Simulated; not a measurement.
# Where Ni_Sr puts its levels in the gap of SrO (Fm-3m)

Wanted: the transition levels of a substitutional impurity in SrO (Fm-3m), from a cell of 54 host atoms with 1 Sr taken out and 1 Ni put in.

Main program and level: unnamed code; place-levels on r2SCAN runs: charge-transition levels and formation energies with image-charge correction and potential alignment at the atomic sites; PAW set soft_1.

In doubt: warnings of the run leave room for a lower electronic state (in some of the runs), so energies may not be the lowest and differences between runs may mislead.

## Step 1: Starting point

The cell holds 54 atoms: 26 Sr, 27 O and 1 Ni. Cell: a = 10.947 Å, b = 10.947 Å, c = 10.947 Å, α = 60.0°, β = 60.0°, γ = 60.0°. It derives from SrO (space group Fm-3m). Nearest the centre at fractional (0.500, 0.500, 0.500): Ni27 at 0.00 Å, O30 at 2.58 Å, O36 at 2.58 Å, O52 at 2.58 Å, O48 at 2.58 Å, O46 at 2.58 Å, O34 at 2.58 Å, Sr11 at 3.65 Å.

Screening for the image-charge correction: ε∞ = 3.86, ε0 = 21.43, computed on the host (DFPT, PBEsol, on the r2SCAN cell), and a cell off the functional's own equilibrium shifts the ionic part.

The cell's shortest repeat is 10.9 Å.

## Step 2: Charge states

A transition level is the Fermi level at which two charge states cost the same, so each charge needs its own total energy, at its own relaxed structure.

Each atom starts 0.05 Å or so off its site in a random direction: a symmetric start keeps its symmetry, and would miss off-centre moves and Jahn–Teller distortions. Forces are taken at one point at (¼, ¼, ¼). The cell holds 1 electron more than the neutral one, with a uniform background that keeps it neutral on the whole. The electron count is odd, so at least one spin is unpaired; this run locks the moment at 1 μB.

The sampling was tested on the host first: at the k-points planned (1x1x1 shifted 0.25 0.25 0.25) its energy lies 0.003 eV an atom from the dense-mesh value, under the bound of 0.02 eV set for this test; that bounds the host's error, not the defect's.

One state's input; the others differ in charge, spin, start and seed, and in occupations where the table says so.

qm1_M1.relax/input.yaml

```yaml
crystal:
  lattice:
    - [0.0, 7.74040792, 7.74040792]
    - [7.74040792, 0.0, 7.74040792]
    - [7.74040792, 7.74040792, 0.0]
  atoms:
    - { symbol: Sr, position: [0.16666667, 0.16666667, 0.16666667] }
    - { symbol: O, position: [0.0, 0.0, 0.0] }
[... 6 atom lines left out ...]
    - { symbol: Sr, position: [0.16666667, 0.5, 0.5] }
[... 1 atom line left out ...]
    - { symbol: Sr, position: [0.16666667, 0.5, 0.83333333] }
[... 3 atom lines left out ...]
    - { symbol: Sr, position: [0.16666667, 0.83333333, 0.5] }
[... 2 atom lines left out ...]
    - { symbol: O, position: [0.0, 0.66666667, 0.66666667] }
[... 2 atom lines left out ...]
    - { symbol: Sr, position: [0.5, 0.16666667, 0.5] }
[... 1 atom line left out ...]
    - { symbol: Sr, position: [0.5, 0.16666667, 0.83333333] }
[... 1 atom line left out ...]
    - { symbol: Sr, position: [0.5, 0.5, 0.16666667] }
[... 1 atom line left out ...]
    - { symbol: Ni, position: [0.5, 0.5, 0.5], spin: 1.0 }
[... 1 atom line left out ...]
    - { symbol: Sr, position: [0.5, 0.5, 0.83333333] }
    - { symbol: O, position: [0.33333333, 0.33333333, 0.66666667] }
    - { symbol: Sr, position: [0.5, 0.83333333, 0.16666667] }
[... 1 atom line left out ...]
    - { symbol: Sr, position: [0.5, 0.83333333, 0.5] }
    - { symbol: O, position: [0.33333333, 0.66666667, 0.33333333] }
[... 1 atom line left out ...]
    - { symbol: O, position: [0.33333333, 0.66666667, 0.66666667] }
[... 2 atom lines left out ...]
    - { symbol: Sr, position: [0.83333333, 0.16666667, 0.5] }
[... 3 atom lines left out ...]
    - { symbol: Sr, position: [0.83333333, 0.5, 0.16666667] }
[... 1 atom line left out ...]
    - { symbol: Sr, position: [0.83333333, 0.5, 0.5] }
    - { symbol: O, position: [0.66666667, 0.33333333, 0.33333333] }
[... 1 atom line left out ...]
    - { symbol: O, position: [0.66666667, 0.33333333, 0.66666667] }
[... 3 atom lines left out ...]
    - { symbol: O, position: [0.66666667, 0.66666667, 0.33333333] }
[... 1 atom line left out ...]
    - { symbol: O, position: [0.66666667, 0.66666667, 0.66666667] }
  host:
    repeats: [3, 3, 3]
    atoms:
      - { symbol: Sr, position: [0.5, 0.5, 0.5] }
      - { symbol: O, position: [0.0, 0.0, 0.0] }
total_charge: -1
basis:
  ecutwfc: 500
  xc_grid: 2
hamiltonian:
  xc: r2scan
  pseudopotentials: { kind: paw, paw: { folder: soft_1 } }
kpoints:
  mp_grid: { grid: [1, 1, 1], shift: [0.25, 0.25, 0.25] }
magnetization:
  spin_polarized: true
  initial_magnetization: 1
  spin_locking: { lock_magnetization: hard }
scf:
  occupations: { method: fixed }
  max_iter: 60
output:
  forces: true
  charged_corrections:
    epsilon: 3.86
    static_epsilon: 21.43
    defect_position: [0.5, 0.5, 0.5]
relax:
  f_tol: 0.02
  max_steps: 80
  random_displacement: { amplitude: 0.05, seed: 1305 }
checkpoint:
  write: "../qm1_M1.relax.run"
  compress: false
  write_wavefunctions: true
  write_every: 100000
```

Command:

```bash
$ dft run input.yaml --threads 4 --pin off --max-ram 15073MiB --backend cpu --events-out ev --progress --plain --runs-dir out
```

Defect states can disperse in a cell of this size, so the energy is taken again at a 2×2×2 shifted mesh, on the relaxed structure.

The run of this state that the levels use, under r2SCAN:

qm1_M1.point/input.yaml

```yaml
crystal:
  checkpoint: "../qm1_M1.relax.run"
  host: checkpoint
total_charge: -1
basis:
  ecutwfc: 500
  xc_grid: 2
hamiltonian:
  xc: r2scan
  pseudopotentials: { kind: paw, paw: { folder: soft_1 } }
kpoints:
  mp_grid: { grid: [2, 2, 2], shift: [0.5, 0.5, 0.5] }
magnetization:
  spin_polarized: true
  initial_magnetization: 1
  spin_locking: { lock_magnetization: hard }
scf:
  occupations: { method: fermi_dirac, width: 0.01 }
  max_iter: 60
output:
  forces: true
  eigenvalues: true
  charged_corrections:
    epsilon: 3.86
    static_epsilon: 21.43
    defect_position: [0.5, 0.5, 0.5]
  eigenstates: { localisation: true }
  populations: true
  efg: {}
checkpoint:
  read: "../qm1_M1.relax.run"
  write: "../qm1_M1.point.run"
  compress: false
  write_wavefunctions: false
  write_every: 100000
```

Relaxations under r2SCAN at one point at (¼, ¼, ¼); times on 4 threads of Arm Neoverse V1, shared host:

| charge | moment (μB) | occupations | outcome | steps | largest displacement against the far atoms (Å) | time |
| --- | --- | --- | --- | --- | --- | --- |
| −1 | 1 | fixed | converged | 13 | 1.10 | 12 min |
| 0 | 0 | fixed | not converged | - | - | 87 s |
| 0 | 0 | fermi-dirac | converged | 13 | 0.67 | 7 min |
| 0 | 2 | fixed | converged | 13 | 0.79 | 10 min |
| +1 | 1 | fixed | converged | 15 | 0.71 | 17 min |
| +1 | 3 | fixed | not converged | 2 | - | 6.4 min |
| +1 | 3 | fermi-dirac | converged | 14 | 0.74 | 27 min |

Single points under r2SCAN at a 2×2×2 shifted mesh; times on 4 threads of Arm Neoverse V1, shared host:

| charge | moment (μB) | occupations | outcome | time |
| --- | --- | --- | --- | --- |
| −1 | 1 | fermi-dirac | converged | 4.9 min |
| 0 | 0 | fermi-dirac | converged | 2.3 min |
| 0 | 2 | fermi-dirac | converged | 5.2 min |
| +1 | 1 | fermi-dirac | converged | 6.6 min |
| +1 | 3 | fermi-dirac | converged | 6.5 min |

Distances (Å) from Ni27 to the nearest atoms after relaxation with r2SCAN:

```csv
charge,moment (μB),1.,2.,3.,4.,5.,6.
−1,1,O 1.88,O 1.88,Sr 2.75,O 3.02,O 3.02,Sr 3.20
0,0,O 1.93,O 1.95,O 1.96,O 2.90,O 2.90,O 3.25
0,2,O 1.97,O 1.97,O 1.97,Sr 3.11,Sr 3.11,Sr 3.11
+1,1,O 1.93,O 1.95,O 1.98,O 1.98,Sr 3.19,O 3.21
+1,3,O 1.83,O 1.88,O 1.88,O 3.12,Sr 3.16,Sr 3.21
```

## Step 3: Placing the levels, r2SCAN

A charged cell interacts with its images and the background, and its potential has another zero than the host's. place-levels removes the first by a point-charge model, screened by the static dielectric constant since the ions have relaxed around the charge, and the second by comparing potentials at atoms far from the defect.

The host is a run of the defect-free crystal in the same cutoffs, grids and k-points, so that basis and sampling errors cancel in part in the differences. Its band edges come from a run of the primitive cell that searches the zone for them. Chemical potentials are energies per atom of Sr (fcc) and Ni (fcc), run with the same functional and cutoff.

levels.point.yaml

```yaml
host:
  run: host.point.run
  levels_from: { run: edges.point.run }
states: [qm1_M1.point.run, q0.point.run, q0_M2.point.run, qp1_M1.point.run, qp1_M3.point.run]
geometry_from:
  qm1_M1.point.run: qm1_M1.relax.run
  q0.point.run: q0.relax_smeared.run
  q0_M2.point.run: q0_M2.relax.run
  qp1_M1.point.run: qp1_M1.relax.run
  qp1_M3.point.run: qp1_M3.relax_smeared.run
chemical_potentials:
  Sr:
    energy: -3555.131429
    dataset: "<sha256 of the dataset>"
  Ni:
    energy: -5845.291662
    dataset: "<sha256 of the dataset>"
epsilon: 3.86
static_epsilon: 21.43
vertical:
  - { from: qm1_M1.point.run, to: qm1_M1.point_neutral.run }
  - { from: qp1_M1.point.run, to: qp1_M1.point_neutral.run }
  - { from: qp1_M3.point.run, to: qp1_M3.point_neutral.run }
```

Command:

```bash
$ dft place-levels levels.point.yaml -- --threads 4 --pin off --max-ram 15073MiB
```

Numbers of over 12 decimals in the logs are rounded to 6 here.

The program printed:

```text
[... repeated set-up lines and file paths are left out, and long positions are rounded to six places ...]
(+1/0) 0.217 eV above the valence edge, 3.582 eV under the conduction edge
(0/-1) 2.494 eV above the valence edge, 1.305 eV under the conduction edge
formation energy of charge +1: +4.904 eV with the Fermi level at the valence edge
formation energy of charge 0: +5.121 eV with the Fermi level at the valence edge
formation energy of charge -1: +7.615 eV with the Fermi level at the valence edge
vertical -1 to 0: no energy, since no alignment is typed
  the change from vertical[0].from (qm1_M1.point.run) to vertical[0].to (qm1_M1.point_neutral.run): by its spins about the atoms it stands at 0.392 0.500 0.500, with an rms radius of about 1.4 Å (0.7 0.9 0.9 Å across the planes of the cell's vectors); [...]
vertical +1 to 0: no energy, since no alignment is typed
  the change from vertical[1].from (qp1_M1.point.run) to vertical[1].to (qp1_M1.point_neutral.run): by its potential at epsilon 3.86 it stands at 0.430 0.496 0.496, with an rms radius of about 2.0 Å (1.0 1.2 1.2 Å across the planes of the cell's vectors); [...]
vertical +1 to 0: no energy, since no alignment is typed
  the change from vertical[2].from (qp1_M3.point.run) to vertical[2].to (qp1_M3.point_neutral.run): by its potential at epsilon 3.86 it stands at 0.466 0.466 0.598, with an rms radius of about 1.9 Å (1.1 1.1 1.0 Å across the planes of the cell's vectors); [...]
  edges by r2scan of host.levels_from (edges.point.run), its mesh sampled to repeats of 32.84 Å (the valence edge +0.086 eV and the conduction edge -0.223 eV from those of the host's own run), gap 3.799 eV; the host is sampled to repeats of 21.89 Å
  the defect's cells are sampled to repeats of 21.89 Å, like sampling
  charge +1: -113723.7186 eV with its correction of -0.012 eV, at epsilon 21.43, aligned at sites: -0.1119 eV, mean over 21 atomic sites at or beyond 5.47 Å from the defect at [0.5000, 0.5000, 0.5000], with +0.000000 for the charge's moments and without [...]
  charge 0: +0.000 eV for its dipole among its images, +0.067 omitted
  charge -1: -113705.9761 eV with its correction of +0.247 eV, at epsilon 21.43, aligned at sites: -0.1473 eV, mean over 21 atomic sites at or beyond 5.47 Å from the defect at [0.5000, 0.5000, 0.5000], with -0.000000 for the charge's moments and without [...]
  charge +1: states[4] (qp1_M3.point.run) stands 0.008 eV higher, with a moment of 3.00 μB against 1.00
  charge 0: states[1] (q0.point.run) stands 1.497 eV higher, with a moment of 0.00 μB against 2.00
  of states[3] (qp1_M1.point.run): its alignment with the host at atomic sites is doubtful: the cell is too small to show whether the defect's potential has decayed: take a larger one; [...]
  of states[2] (q0_M2.point.run): its alignment with the host at atomic sites is doubtful: the cell is too small to show whether the defect's potential has decayed: take a larger one; [...]
  of states[0] (qm1_M1.point.run): its alignment with the host at atomic sites is doubtful: the cell is too small to show whether the defect's potential has decayed: take a larger one; stability_check_not_made
  of states[4] (qp1_M3.point.run): its alignment with the host at atomic sites is doubtful: the cell is too small to show whether the defect's potential has decayed: take a larger one; stability_check_not_made; [...]
  of states[1] (q0.point.run): its alignment with the host at atomic sites is doubtful: the cell is too small to show whether the defect's potential has decayed: take a larger one
  of vertical[0].from (qm1_M1.point.run): stability_check_not_made
  vertical[0].to (qm1_M1.point_neutral.run): levels filled in part (TS 0.019 eV): its energy is of no whole electron's
  of vertical[1].from (qp1_M1.point.run): stability_check_not_made
  of vertical[2].from (qp1_M3.point.run): stability_check_not_made; of the run under geometry_from: minimisation_begun
  vertical[2].to (qp1_M3.point_neutral.run): levels filled in part (TS 0.025 eV): its energy is of no whole electron's
```

The job ended after 0.66 s (4 threads of Arm Neoverse V1, shared host).

Levels between the charges placed, in eV above the valence top:

```
        gap (eV)  (+1/0)  (0/−1)
r2SCAN      3.80    0.22    2.49
```

Corrections by state:

```
charge  moment (μB)  image terms and alignment (eV)  band filling (eV)  ε used  over the lowest of its charge, as the program ranks them, band filling apart (eV)
    +1          1.0                          -0.012                  -   21.43                                                                              0.000
     0          2.0                           0.000                  -       -                                                                              0.000
    −1          1.0                           0.247                  -   21.43                                                                              0.000
    +1          3.0                          -0.006                  -   21.43                                                                              0.008
     0          0.0                           0.000                  -       -                                                                              1.497
```

The charged structures listed were also run neutral, and place-levels reads from each pair, by the potential or the spins, how wide the charge is by which they differ; that can be the carrier of either run.

| charge | rms radius (Å) | spread where it is widest against the cell (Å) | wide from (Å) | reading |
| --- | --- | --- | --- | --- |
| +1 | 2.0 | 1.22 | 1.55 | narrow |
| −1 | 1.4 | 0.89 | 1.55 | narrow |

The neutral runs of these pairs need not share the spin of the lowest neutral state, and very wide values only mean spread over the cell.

From the program's caveats on the states, each cut to its opening words:

- charge +1 (1 μB), 0 (2 μB), −1 (1 μB), +1 (3 μB), 0: its alignment with the host at atomic sites is doubtful: the cell is too small to show whether the defect's potential has decayed: take a larger one
- charge +1 (1 μB): the far atoms show a dipole or second moment of the defect's charge, for which the correction takes or leaves out 0.063 eV: further moments aren't read, and [...]
- charge +1 (1 μB), 0 (2 μB), −1 (1 μB), +1 (3 μB): flagged: stability check not made
- charge 0 (2 μB): the far atoms show a dipole or second moment of the defect's charge, for which the correction takes or leaves out 0.067 eV: further moments aren't read, and [...]

Chemical potentials of the elements' reference phases, run alike. Formation energies (elemental references), with the Fermi level at the valence top and at the conduction bottom (gap 3.80 eV):

```
charge  at valence top (eV)  at conduction bottom (eV)  correction included (eV)
    +1                 4.90                       8.70                     -0.01
     0                 5.12                       5.12                      0.00
    −1                 7.62                       3.82                      0.25
```

Fermi level (eV), lowest formation energy (eV) and a bar from the least value:
```
     0.00       4.90 #########################
     0.35       5.12 ##############################
     0.69       5.12 ##############################
     1.04       5.12 ##############################
     1.38       5.12 ##############################
     1.73       5.12 ##############################
     2.07       5.12 ##############################
     2.42       5.12 ##############################
     2.76       4.85 ########################
     3.11       4.51 ################
     3.45       4.16 ########
     3.80       3.82
```

## Step 4: Summary of results

```
gap of the host                                                             : 3.80 eV (r2SCAN)
level (plus 1/0)                                                            : 0.22 eV above the valence top
level (0/minus 1)                                                           : 2.49 eV above the valence top
lowest of the charges placed, just above the valence top (0.02 eV)          : +1
lowest of the charges placed, just below the conduction bottom (0.02 eV)    : −1
lowest formation energy at mid-gap of the charges run, elemental references : 5.12 eV
```

**Reading.** Of the charges placed (−1, 0 and +1), the lowest changes at 0.22 eV (+1/0) and 2.49 eV (0/−1) above the valence top, in a gap of 3.80 eV. Charges above +1 and below −1 were not placed, so these runs say nothing of levels that involve them. States placed: +1 at 1 μB and 3 μB; 0 at 2 μB and 0 μB; −1 at 1 μB. Other spin states or structures, where not listed, weren't placed. At charge −1 the atom put in ends up to 1.1 Å from its starting place, so the name tells the start alone and the levels can join different sites. Ni is taken at its element; compounds, which aren't counted here, bound the chemical potentials and would shift these formation energies. The program doubts the alignment of potentials for at least one state, a sign that the cell is small. Limits: r2SCAN makes the gap too small and tends to spread out bound carriers; where a gas molecule sets a chemical potential or the host's formation energy, its binding is uncorrected.

[Logs are printed without paths, hosts, clocks, repeated set-up lines and the standing remarks that a program may print on its own settings, such as how far it seeks lower states.]

[Hosts, paths, dates, database ids (printed as entryN), source tags and the programs' standing remarks are cut or masked in the printed files.]

[Where a table of states has a column of steps, it counts the stored structures, which are thinned; the runs took as many ionic steps or more.]

[A defect's name tells the site on which it was built; relaxed atoms can leave that site.]

[For some hosts the program warned that the k-mesh of the response run may be too coarse for force constants and the static dielectric constant; such warnings are not shown here.]
